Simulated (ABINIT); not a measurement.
Planning a run of ABINIT 10.8.3 on B2O3 (Cmc2_1). The input:

```
acell 3*1.0 Angstrom
rprim 
  3.908652957500 -2.309224812200 0.000000000000
  3.908652957500 2.309224812200 0.000000000000
  0.000000000000 0.000000000000 4.133428500000
ntypat 2
znucl 5 8
natom 10
typat 1 1 1 1 2 2 2 2 2 2
xred 
  0.324448730000 0.005559930000 0.432205470000
  0.675551270000 0.994440070000 0.932205470000
  0.005559930000 0.324448730000 0.932205470000
  0.994440070000 0.675551270000 0.432205470000
  0.245118930000 0.754881070000 0.499814370000
  0.754881070000 0.245118930000 0.999814370000
  0.660523020000 0.921122190000 0.581586350000
  0.339476980000 0.078877810000 0.081586350000
  0.921122190000 0.660523020000 0.081586350000
  0.078877810000 0.339476980000 0.581586350000
pp_dirpath "pseudos"
pseudos "B.upf, O.upf"
ecut 36
ngkpt 3 3 2
nshiftk 1
shiftk 0 0 0
kptopt 1
chksymbreak 0
istwfk *1
occopt 1
irdwfk 1
optdriver 4
nband 140
gwcalctyp 2
ecutsigx 36
symsigma 1
nkptgw 8
kptgw 
  0.0000000000 0.0000000000 0.0000000000
  0.3333333333 0.0000000000 0.0000000000
  0.3333333333 0.3333333333 0.0000000000
  -0.3333333333 0.3333333333 0.0000000000
  0.0000000000 0.0000000000 0.5000000000
  0.3333333333 0.0000000000 0.5000000000
  0.3333333333 0.3333333333 0.5000000000
  -0.3333333333 0.3333333333 0.5000000000
bdgw 
  7 28
  7 28
  7 28
  7 28
  7 28
  7 28
  7 28
  7 28
ecuteps 3.9
irdscr 1
indata_prefix "in"
outdata_prefix "out"
tmpdata_prefix "tmp"
```

```sh
OMP_NUM_THREADS=1 mpirun -n 8 abinit run.abi > log
```

Question: How long will it take on 8 MPI ranks of Arm Neoverse V1, shared host, and how much memory?

It took 69 s; on shared hardware allow 34 s to 2.3 min. Peak host memory was 4.1 GiB.

[Paths, hosts, dates, memory and timing lines, banners, echoed tables and standing remarks are left out of the program output.]

[Logs are printed without paths, hosts, clocks, repeated set-up lines and the standing remarks that a program may print on its own settings, such as how far it seeks lower states.]

[Runs of the session that timed out or met a known fault of the program may be left out.]

[Hosts, paths, dates, database ids (printed as entryN), source tags and the programs' standing remarks are cut or masked in the printed files.]

[G0W0 gaps are taken among the corrected bands and points alone; a level outside them can change the order at an edge.]

[Where the unnamed code stands beside ABINIT at settings called matched, ABINIT's density can come from a denser mesh and the files from another edition; pairs whose starting gaps differed by over 0.03 eV were left out, so agreement reads better than it is.]
